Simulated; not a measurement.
# The substitutional impurity Br_C in SiC (F-43m) at charge +1, part 2 of 2

How does the lattice of SiC (F-43m) respond to Br_C at charge +1, and which states lie at the filling edge? The model is a cell of 54 host atoms with 1 C taken out and 1 Br put in.

Plane-wave PAW DFT, r2SCAN; relaxation and single points of a defect supercell at fixed charge in a uniform background.

So far: The starting structure; Geometry, r2SCAN.

### 3. Single point on the relaxed structure

Level of this step: plane-wave PAW DFT, r2SCAN; single point of a charged defect supercell on the structure relaxed with r2SCAN; PAW set soft_1.

This run also reports how far each state near the gap is spread, and the spin density at the nuclei.

Contents of qp1_M2.point/input.yaml:

```yaml
crystal:
  checkpoint: "../qp1_M2.relax.run"
  host: checkpoint
total_charge: 1
basis:
  ecutwfc: 500
  xc_grid: 2
hamiltonian:
  xc: r2scan
  pseudopotentials: { kind: paw, paw: { folder: soft_1 } }
kpoints:
  mp_grid: { grid: [2, 2, 2], shift: [0.5, 0.5, 0.5] }
magnetization:
  spin_polarized: true
  initial_magnetization: 2
  spin_locking: { lock_magnetization: hard }
scf:
  occupations: { method: fixed }
  max_iter: 60
output:
  forces: true
  eigenvalues: true
  charged_corrections:
    epsilon: 7.06
    static_epsilon: 10.43
    defect_position: [0.416667, 0.416667, 0.416667]
  eigenstates: { localisation: true }
  populations: true
  efg: {}
checkpoint:
  read: "../qp1_M2.relax.run"
  write: "../qp1_M2.point.run"
  compress: false
  write_wavefunctions: false
  write_every: 100000
```

Run with:

```sh
$ dft run input.yaml --threads 4 --pin off --max-ram 7536MiB --backend cpu --events-out ev --progress --plain --runs-dir out
```

Numbers of over 12 decimals in the logs are rounded to 6 here.

The log of the run:

```text
[...]
Warning: at least one further symmetry operation maps every atom of the structure, as the run holds it, onto an atom to within 2.48e-5 (fractional), and is not used: no operation is sought that the atoms, as the run holds them, miss by more than 2.00e-5, [...]
[...]
crystal.checkpoint: the structure is that of <dir>, a `relax` run, at its step 9: its result, under r2scan at a charge of 1 e; 54 atoms read, 0 with a starting moment; crystal.structure_sha256 for this input is
[...]
Crystal: 54 atoms, lattice volume = 558.142 Å³
Basis set: ecut = 500 eV, 14163 PW (Γ), exchange–correlation on 144×144×144 points (8 copies of the dense FFT grid, shifted against one another)
Bands: 164, of which v1, the nominal top of the filled ones, is band 109 counted from 1 (108 counted from 0)
Symmetry: 1 space group operations
[...]
k-points: 4 of 8 (time reversal used)
[...]
Stability of the state it starts from, as read at its close in the collinear treatment: not read, because the mixer in use, unlike msr1, does not test its closes by its own steps (another_mixer); its run was given moments
Starting moments: Σ|m| = 2 μB on 54 of 54 sites; this step starts from the density that it was given
[...]
SCF iter   1: F=—  HF=-26611.156165 eV  |F-HF|=—  |Δ(HF+E_count)|=         —  Δρ=6.05e-7 (↑6.03e-7 ↓6.05e-7)  dr2=7.14e-9  dr2_τ=2.41e-11  dr2_m=4.03e-12  M=2.000 μB ∫|m|=2.103 μB  β_m=1.20  ethr=1.04e-11  ⟨swp⟩=3.5  Hψ=3074  notcnv=0
[...]
SCF iter   2: F=-26611.156165 eV  HF=-26611.156165 eV  |F-HF|=1.25e-9  |Δ(HF+E_count)|=  9.93e-10  Δρ=4.58e-7 (↑4.55e-7 ↓4.58e-7)  dr2=3.90e-9  dr2_τ=1.39e-11  dr2_m=6.78e-13  M=2.000 μB ∫|m|=2.103 μB  ethr=3.28e-12  ⟨swp⟩=2.0  Hψ=2182  notcnv=0
SCF 1 converged in 2 iterations: F = -26611.156165 eV  dr2 = 3.90e-9
[...]
this state was not tested for a lower state beside it, because the mixer in use, unlike msr1, does not test its closes by its own steps (another_mixer; see scf.mixing.algorithm and scf.lower_state_search)
SCF converged after 2 iterations
Magnetization: 2.0000 μB (110.0000 up, 108.0000 down)
Absolute magnetization: 2.1058 μB (∫|ρ↑−ρ↓|, with the PAW one-centre terms)
[...]
Per-site moments (μB) at R_I (Å): [(0.00277696, 0.776610), (0.011235, 0.774173), (0.00647289, 0.772707), [... 51 left out ...]
Free energy (F): -26611.156165 eV
[...]
Internal energy: -26611.156165 eV  (E = F + TS)
E sigma→0 (E₀):  -26611.156165 eV
Fermi energy:    11.705480 (↑ 11.819395, ↓ 9.483986) eV
[...]
--- Forces (eV/Å), atoms counted from 1 ---
  atom   1  Si    -0.00017064     0.00026556     0.00028196
  atom   2  C     -0.00027376    -0.00071879     0.00031133
  [... 13 atoms left out ...]
  atom  16  C      0.00170649    -0.00112829    -0.00150971
  [... 10 atoms left out ...]
  atom  27  Si     0.00241841    -0.00014768    -0.00026287
  atom  28  Br     0.00389105     0.00226941     0.00117927
  atom  29  Si    -0.00239948    -0.00248219     0.00359590
  [... 3 atoms left out ...]
  atom  33  Si     0.00150403     0.00081758    -0.00172205
  atom  34  C      0.00370518    -0.00161726     0.00320736
  [... 5 atoms left out ...]
  atom  40  C     -0.00094259     0.00158863     0.00018400
  [... 3 atoms left out ...]
  atom  44  C     -0.00355201    -0.00066936     0.00354814
  atom  45  Si     0.00210093     0.00240826    -0.00075522
  atom  46  C     -0.00177273     0.00327280     0.00149459
  [... 8 atoms left out ...]
  max |Σ_I F_I| component: 2.55e-3 eV/Å
--- PAW observables at the nuclei: V_zz in 10²¹ V/m², potentials from the cell's mean, atoms counted from 1 ---
  [... 30 lines on atoms farther from the defect left out ...]
  atom  16  C  V_zz =    +0.571023   η = 0.0312   by run symmetry: allowed
            electrostatic potential = -418.785072 V   contact ρ = 865.571506 e/Å³   contact ρ_s (e/Å³): all electrons +0.076281, valence +0.069919
  [... 20 lines on atoms farther from the defect left out ...]
  atom  27  Si V_zz =    +6.500820   η = 0.0833   by run symmetry: allowed
[...]
atom  28  Br V_zz =   -10.440726   η = 0.6239   by run symmetry: allowed
[...]
atom  29  Si V_zz =    +7.109761   η = 0.0659   by run symmetry: allowed
[...]
atom  33  Si V_zz =   +10.887370   η = 0.0426   by run symmetry: allowed
[...]
atom  34  C  V_zz =    +0.559404   η = 0.0922   by run symmetry: allowed
[...]
atom  40  C  V_zz =    +0.571181   η = 0.0313   by run symmetry: allowed
[...]
atom  44  C  V_zz =    +0.546926   η = 0.1615   by run symmetry: allowed
[...]
atom  45  Si V_zz =   +10.884933   η = 0.0425   by run symmetry: allowed
[...]
atom  46  C  V_zz =    +0.559697   η = 0.0917   by run symmetry: allowed
[...]
--- Charged-cell corrections in eV (Makov–Payne, q = +1.000 e, ε = 7.060 of the electrons, 10.430 with the ions) ---
[...]
E_corr1          = +0.357746  (monopole, q²α_M/2εL)
  F Makov-Payne    = n/a  (the rows are of the electrons' constant alone; dft place-levels tells what screens the charge)
[...]
--- Band table (eV; the first three rows and the last of 8) ---
[...]
[... further k-points left out ...]
--- Löwdin populations: 54 sites ---
  site symbol       q [e]    m [muB]
     0     Si      2.9370     0.0138
     1      C      4.9668     0.0199
  [... 13 atoms left out ...]
    15      C      4.9693     0.0033
  [... 10 atoms left out ...]
    26     Si      3.0872     0.3033
    27     Br      6.6640     0.0483
    28     Si      3.0758     0.2786
  [... 3 atoms left out ...]
    32     Si      2.9739     0.0356
    33      C      4.9742     0.0234
  [... 5 atoms left out ...]
    39      C      4.9693     0.0033
  [... 3 atoms left out ...]
    43      C      4.9745     0.0213
    44     Si      2.9740     0.0357
    45      C      4.9742     0.0234
  [... 8 atoms left out ...]
  spilling = 0.011280 (of n_electrons = 218.000000)
```

Elapsed: 28 s, on 4 threads of Intel Xeon Platinum 8375C at 2.90GHz (Ice Lake), shared host; peak memory 2.8 GiB.

States next to the filling edge at the first k-point, on the run's own zero (eigenstates.tsv). The participation number counts the atoms that a state is spread over, of 54; bands count from 0.

```
spin  band  energy (eV)  occupation  participation  largest share on  share
down   102        8.812        1.00           35.7               C12   0.05
down   103        8.849        1.00           37.2               C14   0.05
down   104        8.978        1.00           40.6               C32   0.04
down   105        8.997        1.00           41.1               C30   0.04
down   106        9.482        1.00           37.0               C50   0.04
down   107        9.484        1.00           37.8               C18   0.04
down   108       11.862        0.00           33.7              Si27   0.07
down   109       12.242        0.00           35.5              Si29   0.09
down   110       12.338        0.00           37.1              Si33   0.06
down   111       12.824        0.00           29.1              Si27   0.11
down   112       13.112        0.00           42.5              Br28   0.05
  up   104        8.950        1.00           40.8               C32   0.04
  up   105        8.964        1.00           41.7               C30   0.04
  up   106        9.452        1.00           36.9               C50   0.04
  up   107        9.453        1.00           37.6               C18   0.04
  up   108       10.917        1.00           22.9              Si27   0.12
  up   109       11.451        1.00           21.7              Si29   0.13
  up   110       12.224        0.00           36.3              Si45   0.06
  up   111       12.306        0.00           26.7              Si33   0.10
  up   112       12.969        0.00           43.8              Br28   0.04
  up   113       13.042        0.00           41.0              Br28   0.05
  up   114       13.145        0.00           46.8               Si1   0.04
```

Under r2SCAN at the first k-point of a 2×2×2 shifted mesh, the highest filled state is spin up, spread over 22 of 54 atoms, and the lowest empty one, 0.41 eV above it, is spin down, spread over 34 of 54 atoms.

Löwdin populations of the atoms near the centre, and their excess over far atoms of the same element, which can also hold differences between inequivalent host sites (the log counts sites from 0):

| atom | distance from the centre (Å) | electrons | excess |
| --- | --- | --- | --- |
| Br28 | 0.07 | 6.664 | - |
| Si45 | 2.25 | 2.974 | 0.031 |
| Si33 | 2.25 | 2.974 | 0.031 |
| Si29 | 2.45 | 3.076 | 0.132 |
| Si27 | 2.47 | 3.087 | 0.144 |
| C40 | 3.10 | 4.969 | 0.002 |
| C46 | 3.10 | 4.974 | 0.006 |
| C44 | 3.10 | 4.975 | 0.007 |

The largest moments in the atoms' spheres: Si27 0.06, Si29 0.05, C20 0.02, C8 0.02, Br28 0.02, C26 0.02 μB.

Contact couplings A = (2/3) μ0 ge μB gN μN ρs / (2S h), for each element's most abundant magnetic isotope:

```csv
atom,isotope,distance from the centre (Å),contact spin density (e/Å³),A (MHz)
Br28,79Br,0.07,3.11,259.1
Si27,29Si,2.47,0.918,-60.5
Si29,29Si,2.45,0.779,-51.3
C30,13C,3.11,0.316,26.3
C26,13C,3.11,0.311,25.9
C20,13C,5.32,0.273,22.7
C8,13C,5.32,0.273,22.7
C22,13C,3.12,0.247,20.6
C10,13C,3.12,0.247,20.6
C24,13C,3.11,0.225,18.7
```

From the caveats of place-levels on the r2SCAN run of this state at a 2×2×2 shifted mesh, each cut to its opening words:

- charge +1 (2 μB): it parts from the run at its places by a charge that spreads by about 2.4 Å along one vector (1.3 Å or more is wide), by its potential at epsilon 7.06, taken [...]
- charge +1 (2 μB): its alignment with the host at atomic sites is doubtful: the mean over the far sites moves by -0.0943 eV from their farther parts to their nearer, more than [...]
- charge +1 (2 μB): its moments are held at its close (magnetization.spin_locking), by a field of 0.114 eV a Bohr magneton, and its energy and levels are of the state that this [...]
- charge +1 (2 μB): flagged: stability check not made

### 4. What came out

* charge: +1
* total moment: 2.00 μB, locked in the input
* energy over the lowest state of this charge, uncorrected: 0.47 eV
* energy gained in the first finished relaxation of this state as set up: 13.37 eV, from the randomly displaced start
* largest displacement from the ideal sites: 0.58 Å
* neighbours of Br28: Si 2.29, Si 2.29, Si 2.42, Si 2.43, C 3.07, C 3.07, C 3.07, C 3.07, C 3.10, C 3.10, C 3.11, C 3.12 Å
* correction by place-levels, image charge and alignment (r2SCAN): 0.56 eV
* move of Br28 off its site: 0.06 Å
* highest filled state at the first k-point: spin up, spread over 22 of 54 atoms
* lowest empty state at the first k-point: 0.41 eV above it, spin down, spread over 34 of 54 atoms
* largest contact hyperfine coupling: 259 MHz (79Br, Br28)

What this shows: At charge +1 the cell relaxes by 13.37 eV from its start (a figure that depends in part on that start) in its first finished relaxation; after the last one (r2SCAN) atoms stand up to 0.58 Å from the ideal sites; at the first k-point the highest filled state is spread over 22 of 54 atoms and the lowest empty one lies 0.41 eV above it. place-levels (r2SCAN) holds charge +1 at 0 μB (lowest) and 2 μB (0.47 eV over the lowest), and puts (+2/+1) at 1.20 eV and (+1/0) at 1.98 eV (with band filling) (no change of the lowest state) above the valence top, with a gap of 1.71 eV. Another run of this charge, with another spin or start, lies 0.47 eV lower under r2SCAN at a 2×2×2 shifted mesh, so this is not the ground state. The energy fell by 13.370 eV from the randomly displaced start; against the sites as typed, Si27 ends farthest off, by 0.58 Å, once the mean shift is taken out. What this leaves open: r2SCAN makes the gap too small and tends to spread out bound carriers.

[Logs are printed without paths, hosts, clocks, repeated set-up lines and the standing remarks that a program may print on its own settings, such as how far it seeks lower states.]

[Hosts, paths, dates, database ids (printed as entryN), source tags and the programs' standing remarks are cut or masked in the printed files.]

[A defect's name tells the site on which it was built; relaxed atoms can leave that site.]

[For some hosts the program warned that the k-mesh of the response run may be too coarse for force constants and the static dielectric constant; such warnings are not shown here.]
